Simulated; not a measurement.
**V_O-Pb_Li (−1) in a 81-atom cell of Li2O (Fm-3m)**

One charge state (−1) of a complex in Li2O (Fm-3m), run in a cell of 81 host atoms with 1 site emptied and Pb put on another atom's site.

Main program and level: unnamed code; plane-wave PAW DFT, PBEsol; relaxation and single points of a defect supercell at fixed charge in a uniform background.

### Step 1. The starting structure

The cell holds 80 atoms: 53 Li, 26 O and 1 Pb. Cell: a = 9.712 Å, b = 9.712 Å, c = 9.712 Å, α = 60.0°, β = 60.0°, γ = 60.0°. It derives from Li2O (space group Fm-3m). Nearest the centre at fractional (0.625, 0.292, 0.625): Pb31 at 0.99 Å, Li62 at 1.90 Å, Li68 at 1.90 Å, Li44 at 1.90 Å, Li58 at 2.49 Å, O63 at 2.49 Å, Li40 at 2.49 Å, O45 at 2.49 Å. The cell carries charge −1.

Screening for the image-charge correction: ε∞ = 2.94, ε0 = 7.44, from a response run on this crystal (DFPT, PBEsol) at that run's own cell.

The cell's shortest repeat is 9.7 Å.

### Step 2. Geometry, PBEsol

Each atom starts 0.05 Å or so off its site in a random direction: a symmetric start keeps its symmetry, and would miss off-centre moves and Jahn–Teller distortions. Forces are taken at one point at (¼, ¼, ¼). The cell holds 1 electron more than the neutral one, with a uniform background that keeps it neutral on the whole.

qm1.relax/input.yaml

```yaml
crystal:
  lattice:
    - [0.0, 6.86718926, 6.86718926]
    - [6.86718926, 0.0, 6.86718926]
    - [6.86718926, 6.86718926, 0.0]
  atoms:
    - { symbol: Li, position: [0.25, 0.25, 0.25] }
    - { symbol: Li, position: [0.08333333, 0.08333333, 0.08333333] }
    - { symbol: O, position: [0.0, 0.0, 0.0] }
    - { symbol: Li, position: [0.25, 0.25, 0.58333333] }
    - { symbol: Li, position: [0.08333333, 0.08333333, 0.41666667] }
    - { symbol: O, position: [0.0, 0.0, 0.33333333] }
    - { symbol: Li, position: [0.25, 0.25, 0.91666667] }
    - { symbol: Li, position: [0.08333333, 0.08333333, 0.75] }
    - { symbol: O, position: [0.0, 0.0, 0.66666667] }
    - { symbol: Li, position: [0.25, 0.58333333, 0.25] }
    - { symbol: Li, position: [0.08333333, 0.41666667, 0.08333333] }
    - { symbol: O, position: [0.0, 0.33333333, 0.0] }
    - { symbol: Li, position: [0.25, 0.58333333, 0.58333333] }
    - { symbol: Li, position: [0.08333333, 0.41666667, 0.41666667] }
    - { symbol: O, position: [0.0, 0.33333333, 0.33333333] }
    - { symbol: Li, position: [0.25, 0.58333333, 0.91666667] }
    - { symbol: Li, position: [0.08333333, 0.41666667, 0.75] }
    - { symbol: O, position: [0.0, 0.33333333, 0.66666667] }
    - { symbol: Li, position: [0.25, 0.91666667, 0.25] }
    - { symbol: Li, position: [0.08333333, 0.75, 0.08333333] }
    - { symbol: O, position: [0.0, 0.66666667, 0.0] }
    - { symbol: Li, position: [0.25, 0.91666667, 0.58333333] }
    - { symbol: Li, position: [0.08333333, 0.75, 0.41666667] }
    - { symbol: O, position: [0.0, 0.66666667, 0.33333333] }
    - { symbol: Li, position: [0.25, 0.91666667, 0.91666667] }
    - { symbol: Li, position: [0.08333333, 0.75, 0.75] }
    - { symbol: O, position: [0.0, 0.66666667, 0.66666667] }
    - { symbol: Li, position: [0.58333333, 0.25, 0.25] }
    - { symbol: Li, position: [0.41666667, 0.08333333, 0.08333333] }
    - { symbol: O, position: [0.33333333, 0.0, 0.0] }
    - { symbol: Pb, position: [0.58333333, 0.25, 0.58333333] }
    - { symbol: Li, position: [0.41666667, 0.08333333, 0.41666667] }
    - { symbol: O, position: [0.33333333, 0.0, 0.33333333] }
    - { symbol: Li, position: [0.58333333, 0.25, 0.91666667] }
    - { symbol: Li, position: [0.41666667, 0.08333333, 0.75] }
    - { symbol: O, position: [0.33333333, 0.0, 0.66666667] }
    - { symbol: Li, position: [0.58333333, 0.58333333, 0.25] }
    - { symbol: Li, position: [0.41666667, 0.41666667, 0.08333333] }
    - { symbol: O, position: [0.33333333, 0.33333333, 0.0] }
    - { symbol: Li, position: [0.58333333, 0.58333333, 0.58333333] }
    - { symbol: Li, position: [0.41666667, 0.41666667, 0.41666667] }
    - { symbol: O, position: [0.33333333, 0.33333333, 0.33333333] }
    - { symbol: Li, position: [0.58333333, 0.58333333, 0.91666667] }
    - { symbol: Li, position: [0.41666667, 0.41666667, 0.75] }
    - { symbol: O, position: [0.33333333, 0.33333333, 0.66666667] }
    - { symbol: Li, position: [0.58333333, 0.91666667, 0.25] }
    - { symbol: Li, position: [0.41666667, 0.75, 0.08333333] }
    - { symbol: O, position: [0.33333333, 0.66666667, 0.0] }
    - { symbol: Li, position: [0.58333333, 0.91666667, 0.58333333] }
    - { symbol: Li, position: [0.41666667, 0.75, 0.41666667] }
    - { symbol: O, position: [0.33333333, 0.66666667, 0.33333333] }
    - { symbol: Li, position: [0.58333333, 0.91666667, 0.91666667] }
    - { symbol: Li, position: [0.41666667, 0.75, 0.75] }
    - { symbol: O, position: [0.33333333, 0.66666667, 0.66666667] }
    - { symbol: Li, position: [0.91666667, 0.25, 0.25] }
    - { symbol: Li, position: [0.75, 0.08333333, 0.08333333] }
    - { symbol: O, position: [0.66666667, 0.0, 0.0] }
    - { symbol: Li, position: [0.91666667, 0.25, 0.58333333] }
    - { symbol: Li, position: [0.75, 0.08333333, 0.41666667] }
    - { symbol: O, position: [0.66666667, 0.0, 0.33333333] }
    - { symbol: Li, position: [0.91666667, 0.25, 0.91666667] }
    - { symbol: Li, position: [0.75, 0.08333333, 0.75] }
    - { symbol: O, position: [0.66666667, 0.0, 0.66666667] }
    - { symbol: Li, position: [0.91666667, 0.58333333, 0.25] }
    - { symbol: Li, position: [0.75, 0.41666667, 0.08333333] }
    - { symbol: O, position: [0.66666667, 0.33333333, 0.0] }
    - { symbol: Li, position: [0.91666667, 0.58333333, 0.58333333] }
    - { symbol: Li, position: [0.75, 0.41666667, 0.41666667] }
    - { symbol: O, position: [0.66666667, 0.33333333, 0.33333333] }
    - { symbol: Li, position: [0.91666667, 0.58333333, 0.91666667] }
    - { symbol: Li, position: [0.75, 0.41666667, 0.75] }
    - { symbol: Li, position: [0.91666667, 0.91666667, 0.25] }
    - { symbol: Li, position: [0.75, 0.75, 0.08333333] }
    - { symbol: O, position: [0.66666667, 0.66666667, 0.0] }
    - { symbol: Li, position: [0.91666667, 0.91666667, 0.58333333] }
    - { symbol: Li, position: [0.75, 0.75, 0.41666667] }
    - { symbol: O, position: [0.66666667, 0.66666667, 0.33333333] }
    - { symbol: Li, position: [0.91666667, 0.91666667, 0.91666667] }
    - { symbol: Li, position: [0.75, 0.75, 0.75] }
    - { symbol: O, position: [0.66666667, 0.66666667, 0.66666667] }
  host:
    repeats: [3, 3, 3]
    atoms:
      - { symbol: Li, position: [0.75, 0.75, 0.75] }
      - { symbol: Li, position: [0.25, 0.25, 0.25] }
      - { symbol: O, position: [0.0, 0.0, 0.0] }
total_charge: -1
basis:
  ecutwfc: 420
  xc_grid: 2
hamiltonian:
  xc: pbesol
  pseudopotentials: { kind: paw, paw: { folder: soft_1 }, xc_functional: pbe }
kpoints:
  mp_grid: { grid: [1, 1, 1], shift: [0.25, 0.25, 0.25] }
scf:
  occupations: { method: fixed }
  max_iter: 60
output:
  forces: true
  charged_corrections:
    epsilon: 2.94
    static_epsilon: 7.44
    defect_position: [0.625, 0.291667, 0.625]
relax:
  f_tol: 0.02
  max_steps: 80
  random_displacement: { amplitude: 0.05, seed: 6905 }
checkpoint:
  write: "../qm1.relax.run"
  compress: false
  write_wavefunctions: true
  write_every: 100000
```

Command:

```sh
> dft run input.yaml --threads 4 --pin off --max-ram 7536MiB --backend cpu --events-out ev --progress --plain --runs-dir out
```

Numbers of over 12 decimals in the logs are rounded to 6 here.

Log:

```text
[... repeated set-up lines and file paths are left out, and long positions are rounded to six places ...]
Engine: dft, aarch64-unknown-linux-gnu
Pseudopotentials: kind: paw
Pseudopotential: Li, paw, valence charge 3, recommended cutoff 420 eV (normal), soft_1/Li.paw
Pseudopotential: O, paw, valence charge 6, recommended cutoff 420 eV (normal), soft_1/O.paw
Pseudopotential: Pb, paw, valence charge 14, recommended cutoff 420 eV (normal), soft_1/Pb.paw
Functional definition: PBEsol
  exchange = pbesol_x
  correlation = pbesol_c
Crystal: 80 atoms, lattice volume = 647.690 Å³
Basis set: ecut = 420 eV, 12627 PW (Γ), exchange–correlation on 144×144×144 points (8 copies of the dense FFT grid, shifted against one another)
Bands: 245, of which v1, the nominal top of the filled ones, is band 165 counted from 1 (164 counted from 0)
Symmetry: 1 space group operations
k-points: 1
Non-local potential: Li, projectors of the file, l = 0: 3, l = 1: 2, l = 2: 1
Non-local potential: O, projectors of the file, l = 0: 2, l = 1: 2, l = 2: 1
Non-local potential: Pb, projectors of the file, l = 0: 2, l = 1: 2, l = 2: 2, l = 3: 1
PAW form: soft (Blöchl's): semilocal exchange-correlation on the pseudo side does not see the compensation charge
PAW frozen core: O, regenerated for the run's functional, and the local potential with it (the file was generated under x = pbe(κ = 0.804, μ = 0.219515), c = pbe(β = 0.066725))
PAW frozen core: Pb, regenerated for the run's functional, and the local potential with it (the file was generated under x = pbe(κ = 0.804, μ = 0.219515), c = pbe(β = 0.066725))
PAW one-centre angular grid: Li, 110 points (default); XC on 64 Gauss nodes
PAW one-centre angular grid: O, 110 points (default); XC on 64 Gauss nodes
PAW one-centre angular grid: Pb, 590 points (default); XC on 64 Gauss nodes
Initial density: superposition of atomic densities (chi_scale 0.1, normalization cell, long waves kept (reshape's long-wave potential 0.17 eV rms))
Initial wavefunctions: pseudopotential atomic-orbital guess
Functional: x = pbesol(κ = 0.804, μ = 0.123457), c = pbesol(β = 0.046)
SCF iter   1: F=—  HF=-37157.156813 eV  |F-HF|=—  |Δ(HF+E_count)|=         —  Δρ=5.26e-2  dr2=1.99e1  ethr=3.10e-3  ⟨swp⟩=5.0  Hψ=830  notcnv=0  defer=76
preconditioner: auto → Resta (q_TF=auto, 2.438 Å⁻¹)  ε∞=3.0  [insulator: Δε(μ)=0.113 eV  Ē_g=15.521 eV  n_scr=168 (ndim 8)  ℏωp=21.7 eV  f_vac=0.000  ε∞_Penn≈3.0]
SCF iter   2: F=—  HF=-37155.530774 eV  |F-HF|=—  |Δ(HF+E_count)|=    1.63e0  Δρ=2.79e-2  dr2=4.53e0  ethr=3.10e-3  ⟨swp⟩=3.0  Hψ=349  notcnv=0  defer=75
SCF iter   3: F=—  HF=-37156.141075 eV  |F-HF|=—  |Δ(HF+E_count)|=   6.10e-1  Δρ=1.71e-2  dr2=2.21e0  ethr=1.37e-3  ⟨swp⟩=3.0  Hψ=367  notcnv=0  defer=78
SCF iter   4: F=—  HF=-37156.328049 eV  |F-HF|=—  |Δ(HF+E_count)|=   1.87e-1  Δρ=1.07e-2  dr2=1.35e0  ethr=6.70e-4  ⟨swp⟩=4.0  Hψ=286  notcnv=0  defer=78
SCF iter   5: F=—  HF=-37156.149387 eV  |F-HF|=—  |Δ(HF+E_count)|=   1.79e-1  Δρ=3.78e-3  dr2=2.24e-1  ethr=4.08e-4  ⟨swp⟩=3.0  Hψ=288  notcnv=0  defer=78
SCF iter   6: F=—  HF=-37156.142500 eV  |F-HF|=—  |Δ(HF+E_count)|=   6.89e-3  Δρ=3.38e-3  dr2=1.73e-1  ethr=6.80e-5  ⟨swp⟩=3.0  Hψ=253  notcnv=0  defer=78
SCF iter   7: F=—  HF=-37156.142051 eV  |F-HF|=—  |Δ(HF+E_count)|=   4.49e-4  Δρ=3.60e-3  dr2=2.05e-1  ethr=5.24e-5  ⟨swp⟩=3.0  Hψ=256  notcnv=0  defer=78
SCF iter   8: F=—  HF=-37156.138180 eV  |F-HF|=—  |Δ(HF+E_count)|=   3.87e-3  Δρ=9.69e-4  dr2=1.07e-2  ethr=5.24e-5  ⟨swp⟩=1.0  Hψ=170  notcnv=0  defer=78
SCF iter   9: F=—  HF=-37156.139698 eV  |F-HF|=—  |Δ(HF+E_count)|=   1.52e-3  Δρ=1.24e-3  dr2=2.35e-2  ethr=3.25e-6  ⟨swp⟩=3.0  Hψ=259  notcnv=0  defer=78
SCF iter  10: F=—  HF=-37156.140474 eV  |F-HF|=—  |Δ(HF+E_count)|=   7.76e-4  Δρ=1.68e-3  dr2=4.59e-2  ethr=3.25e-6  ⟨swp⟩=2.0  Hψ=173  notcnv=0  defer=78
SCF iter  11: F=—  HF=-37156.139880 eV  |F-HF|=—  |Δ(HF+E_count)|=   5.94e-4  Δρ=1.07e-3  dr2=1.82e-2  ethr=3.25e-6  ⟨swp⟩=1.0  Hψ=170  notcnv=0  defer=78
SCF iter  12: F=—  HF=-37156.139538 eV  |F-HF|=—  |Δ(HF+E_count)|=   3.42e-4  Δρ=3.59e-4  dr2=2.08e-3  ethr=3.25e-6  ⟨swp⟩=1.0  Hψ=170  notcnv=0  defer=78
SCF iter  13: F=—  HF=-37156.139989 eV  |F-HF|=—  |Δ(HF+E_count)|=   4.51e-4  Δρ=4.69e-5  dr2=2.58e-5  ethr=6.30e-7  ⟨swp⟩=2.0  Hψ=177  notcnv=0  defer=78
SCF iter  14: F=-37156.139980 eV  HF=-37156.139984 eV  |F-HF|=3.60e-6  |Δ(HF+E_count)|=   5.43e-6  Δρ=1.94e-5  dr2=5.41e-6  ethr=3.03e-9  ⟨swp⟩=5.0  Hψ=687  notcnv=0
SCF 1 converged in 14 iterations: F = -37156.139980 eV  dr2 = 5.41e-6
  greatest PAW one-centre occupation: 1.000 electrons in one spin orbital (limit 2), on the Li atom at site 34 (counted from 0), in its partial waves of l = 0
relax step   1: F+E_penalty+E_count = -37156.13998040 eV  Δ(F+E_penalty+E_count) = +0.000e0 eV  max|allowed force component| = 5.514e0 eV/Å  Δτ_max = 0.0000 Å  (14 SCF iters, dr2 threshold 1.00e-5 eV, accepted)
[... the SCF cycles and remarks between the steps are left out from here to the last step ...]
relax step   2: F+E_penalty+E_count = -37160.68908073 eV  Δ(F+E_penalty+E_count) = -4.549e0 eV  max|allowed force component| = 2.596e0 eV/Å  Δτ_max = 0.1844 Å  (19 SCF iters, dr2 threshold 1.00e-4 eV, accepted)
relax step   3: F+E_penalty+E_count = -37162.47206318 eV  Δ(F+E_penalty+E_count) = -1.783e0 eV  max|allowed force component| = 1.151e0 eV/Å  Δτ_max = 0.1993 Å  (7 SCF iters, dr2 threshold 1.00e-4 eV, accepted)
relax step   4: F+E_penalty+E_count = -37163.23173297 eV  Δ(F+E_penalty+E_count) = -7.597e-1 eV  max|allowed force component| = 5.802e-1 eV/Å  Δτ_max = 0.1951 Å  (7 SCF iters, dr2 threshold 1.00e-4 eV, accepted)
relax step   5: F+E_penalty+E_count = -37163.43249637 eV  Δ(F+E_penalty+E_count) = -2.008e-1 eV  max|allowed force component| = 3.821e-1 eV/Å  Δτ_max = 0.0895 Å  (6 SCF iters, dr2 threshold 6.62e-5 eV, accepted)
relax step   6: F+E_penalty+E_count = -37163.64802120 eV  Δ(F+E_penalty+E_count) = -2.155e-1 eV  max|allowed force component| = 4.046e-1 eV/Å  Δτ_max = 0.2000 Å  (7 SCF iters, dr2 threshold 3.71e-5 eV, accepted)
relax step   7: F+E_penalty+E_count = -37163.69383036 eV  Δ(F+E_penalty+E_count) = -4.581e-2 eV  max|allowed force component| = 1.331e-1 eV/Å  Δτ_max = 0.0576 Å  (5 SCF iters, dr2 threshold 7.10e-5 eV, accepted)
relax step   8: F+E_penalty+E_count = -37163.64503072 eV  Δ(F+E_penalty+E_count) = +4.880e-2 eV  max|allowed force component| = 4.332e-1 eV/Å  Δτ_max = 0.2000 Å  (9 SCF iters, dr2 threshold 1.92e-6 eV, rejected (line search))
relax step   9: F+E_penalty+E_count = -37163.70957192 eV  Δ(F+E_penalty+E_count) = -1.574e-2 eV  max|allowed force component| = 7.512e-2 eV/Å  Δτ_max = 0.0890 Å  (9 SCF iters, accepted)
relax step  10: F+E_penalty+E_count = -37163.71443133 eV  Δ(F+E_penalty+E_count) = -4.859e-3 eV  max|allowed force component| = 4.101e-2 eV/Å  Δτ_max = 0.0232 Å  (7 SCF iters, dr2 threshold 6.11e-7 eV, accepted)
relax step  11: F+E_penalty+E_count = -37163.71764699 eV  Δ(F+E_penalty+E_count) = -3.216e-3 eV  max|allowed force component| = 4.433e-2 eV/Å  Δτ_max = 0.0255 Å  (7 SCF iters, dr2 threshold 5.01e-7 eV, accepted)
relax step  12: F+E_penalty+E_count = -37163.72288672 eV  Δ(F+E_penalty+E_count) = -5.240e-3 eV  max|allowed force component| = 5.360e-2 eV/Å  Δτ_max = 0.0567 Å  (8 SCF iters, dr2 threshold 5.86e-7 eV, accepted)
relax step  13: F+E_penalty+E_count = -37163.69592902 eV  Δ(F+E_penalty+E_count) = +2.696e-2 eV  max|allowed force component| = 2.985e-1 eV/Å  Δτ_max = 0.1950 Å  (9 SCF iters, dr2 threshold 2.87e-6 eV, rejected (line search))
relax step  14: F+E_penalty+E_count = -37163.73413302 eV  Δ(F+E_penalty+E_count) = -1.125e-2 eV  max|allowed force component| = 6.983e-2 eV/Å  Δτ_max = 0.0462 Å  (10 SCF iters, accepted)
relax step  15: F+E_penalty+E_count = -37163.74563065 eV  Δ(F+E_penalty+E_count) = -1.150e-2 eV  max|allowed force component| = 5.524e-2 eV/Å  Δτ_max = 0.1000 Å  (8 SCF iters, dr2 threshold 4.88e-6 eV, accepted)
relax step  16: F+E_penalty+E_count = -37163.74792281 eV  Δ(F+E_penalty+E_count) = -2.292e-3 eV  max|allowed force component| = 3.108e-2 eV/Å  Δτ_max = 0.0149 Å  (6 SCF iters, dr2 threshold 1.91e-6 eV, accepted)
SCF iter   1: F=—  HF=-37163.748460 eV  |F-HF|=—  |Δ(HF+E_count)|=         —  Δρ=7.38e-4  dr2=5.09e-3  ethr=1.35e-5  ⟨swp⟩=5.0  Hψ=483  notcnv=0  defer=78
SCF iter   2: F=—  HF=-37163.747912 eV  |F-HF|=—  |Δ(HF+E_count)|=   5.49e-4  Δρ=3.97e-4  dr2=8.60e-4  ethr=1.54e-6  ⟨swp⟩=2.0  Hψ=340  notcnv=0  defer=78
SCF iter   3: F=—  HF=-37163.747841 eV  |F-HF|=—  |Δ(HF+E_count)|=   7.01e-5  Δρ=1.80e-4  dr2=1.43e-4  ethr=2.61e-7  ⟨swp⟩=2.0  Hψ=282  notcnv=0  defer=77
SCF iter   4: F=—  HF=-37163.747860 eV  |F-HF|=—  |Δ(HF+E_count)|=   1.83e-5  Δρ=7.49e-5  dr2=2.44e-5  ethr=4.32e-8  ⟨swp⟩=2.0  Hψ=282  notcnv=0  defer=75
SCF iter   5: F=—  HF=-37163.748462 eV  |F-HF|=—  |Δ(HF+E_count)|=   6.02e-4  Δρ=1.73e-5  dr2=1.82e-6  ethr=7.41e-9  ⟨swp⟩=2.0  Hψ=282  notcnv=0  defer=75
SCF iter   6: F=—  HF=-37163.748462 eV  |F-HF|=—  |Δ(HF+E_count)|=   1.57e-7  Δρ=6.29e-6  dr2=2.05e-7  ethr=5.52e-10  ⟨swp⟩=2.0  Hψ=282  notcnv=0  defer=75
SCF iter   7: F=-37163.748462 eV  HF=-37163.748462 eV  |F-HF|=2.40e-8  |Δ(HF+E_count)|=   2.78e-8  Δρ=2.94e-6  dr2=5.07e-8  ethr=3.03e-11  ⟨swp⟩=4.0  Hψ=659  notcnv=0
SCF 17 converged in 7 iterations: F = -37163.748462 eV  dr2 = 5.07e-8
relax step  17: F+E_penalty+E_count = -37163.74846195 eV  Δ(F+E_penalty+E_count) = -5.391e-4 eV  max|allowed force component| = 1.373e-2 eV/Å  Δτ_max = 0.0131 Å  (7 SCF iters, accepted)
NSCF: frozen V_eff on 1 k-points
the band table was solved once a step of the walk had ended and its energy, with any forces and stress, was formed, with the checks that follow a solve (1161 applications of the Hamiltonian). They found nothing against the state; [...]
SCF converged after 7 iterations
Free energy (F): -37163.748462 eV
Harris-Foulkes:  -37163.748462 eV  (|F-HF|=2.40e-8)
Internal energy: -37163.748462 eV  (E = F + TS)
E sigma→0 (E₀):  -37163.748462 eV
Fermi energy:    6.680194 eV
--- Per-component energies (eV) ---
  E_band       = -4478.847861
  E_kinetic    = 5671.913130
  E_local      = -15941.696229  (includes V_loc(G=0)·N_el)
  E_nonlocal   = 668.421518
  E_hartree    = 5303.355647
  E_xc         = -2580.622158
  E_vxc        = -3198.498414  (∫ρ·V_xc dr)
  E_paw        = -15534.267214  (= ΣΔE_a)
  E_vpaw       = -2285.732841  (= ΣTr[D̂ρ^β])
  E_aug_tail   = 0.034834  (compensation charges beyond the density's cutoff)
  E_ewald      = -14751.867645
  E_core_change = 0.979656  (= ΣΔE_core)
  E_smearing   = -0.000000  (= −TS)
  E_closure    = -0.000000  (closes the sum)
  E_deformation_potential = -18.112624  (in the stress; not in F)
  Σ components = -37163.748462   (vs F -37163.748462, Δ=0.00e0)
--- Forces (eV/Å), atoms counted from 1 ---
  atom   1  Li     0.00258974    -0.00148259     0.00025511
  atom   2  Li    -0.00196355     0.00015082    -0.00144325
  [... 28 atoms left out ...]
  atom  31  Pb    -0.00332086     0.00339366     0.01372585
  [... 2 atoms left out ...]
  atom  34  Li    -0.00018877     0.00015596     0.00153513
  [... 5 atoms left out ...]
  atom  40  Li     0.00180934     0.00242386     0.00211527
  [... 3 atoms left out ...]
  atom  44  Li    -0.00334581    -0.00342879    -0.00262424
  atom  45  O      0.00276289    -0.00499579    -0.00903537
  [... 12 atoms left out ...]
  atom  58  Li    -0.00126307     0.00232689     0.00151036
  [... 3 atoms left out ...]
  atom  62  Li    -0.00270287     0.00263234     0.00256616
  atom  63  O      0.00277901     0.00057207    -0.00053952
  [... 4 atoms left out ...]
  atom  68  Li     0.00336469     0.00940632    -0.00768245
  atom  69  O      0.00264672     0.00455942     0.00503688
  [... 11 atoms left out ...]
  max |Σ_I F_I| component: 7.24e-5 eV/Å
--- Charged-cell corrections in eV (Makov–Payne, q = -1.000 e, ε = 7.440) ---
  F (periodic)     = -37163.748462  (uncorrected; the corrections below are reported, never added to it)
  E_corr1          = +0.323047  (monopole, q²α_M/2εL)
  F Makov-Payne    = -37163.425415  (F + E_corr1; no measured alignment; for a localised charge, not one spread in a band: unchecked)
  no potential alignment in this run, which stands beside a crystal: run the host's input off dft write-host-input, and read the two finished runs by dft place-levels (neither reads a slab, a wire or a sheet, whose cell leaves a vacuum)
--- Band table (eV) ---
  k-point 0: bands = ["-39.1214", "-39.1015", "-39.0272", "-39.0162", [... 237 left out ...] "16.5285", "16.5533", "16.5885", "16.6415"]
--- Relaxed structure (17 steps of the walk, 15 accepted, 0 SCFs on fresh bases) ---
  F+E_penalty+E_count = -37163.74846195 eV   max|allowed force component| = 1.373e-2 eV/Å
  atoms:
    - { symbol: Li, position: [0.248162, 0.244743, 0.255930] }
    - { symbol: Li, position: [0.085734, 0.078957, 0.081639] }
    [... 28 atoms left out ...]
    - { symbol: Pb, position: [0.616822, 0.315013, 0.613860] }
    [... 2 atoms left out ...]
    - { symbol: Li, position: [0.577547, 0.239057, 0.930613] }
    [... 5 atoms left out ...]
    - { symbol: Li, position: [0.567236, 0.611353, 0.572905] }
    [... 3 atoms left out ...]
    - { symbol: Li, position: [0.350385, 0.453452, 0.784093] }
    - { symbol: O, position: [0.318688, 0.336023, 0.684708] }
    [... 12 atoms left out ...]
    - { symbol: Li, position: [0.928024, 0.236777, 0.584288] }
    [... 3 atoms left out ...]
    - { symbol: Li, position: [0.763461, 0.030486, 0.768381] }
    - { symbol: O, position: [0.676263, -0.047602, 0.682268] }
    [... 4 atoms left out ...]
    - { symbol: Li, position: [0.768367, 0.451604, 0.335166] }
    - { symbol: O, position: [0.683311, 0.344213, 0.276366] }
    [... 11 atoms left out ...]
```

It took 1.8 min on 4 threads of Arm Neoverse V2, shared host; peak memory 1.3 GiB; 6.8 min of CPU time.

[end of part 1 of 2]

[Logs are printed without paths, hosts, clocks, repeated set-up lines and the standing remarks that a program may print on its own settings, such as how far it seeks lower states.]

[Hosts, paths, dates, database ids (printed as entryN), source tags and the programs' standing remarks are cut or masked in the printed files.]

[A defect's name tells the site on which it was built; relaxed atoms can leave that site.]

[For some hosts the program warned that the k-mesh of the response run may be too coarse for force constants and the static dielectric constant; such warnings are not shown here.]
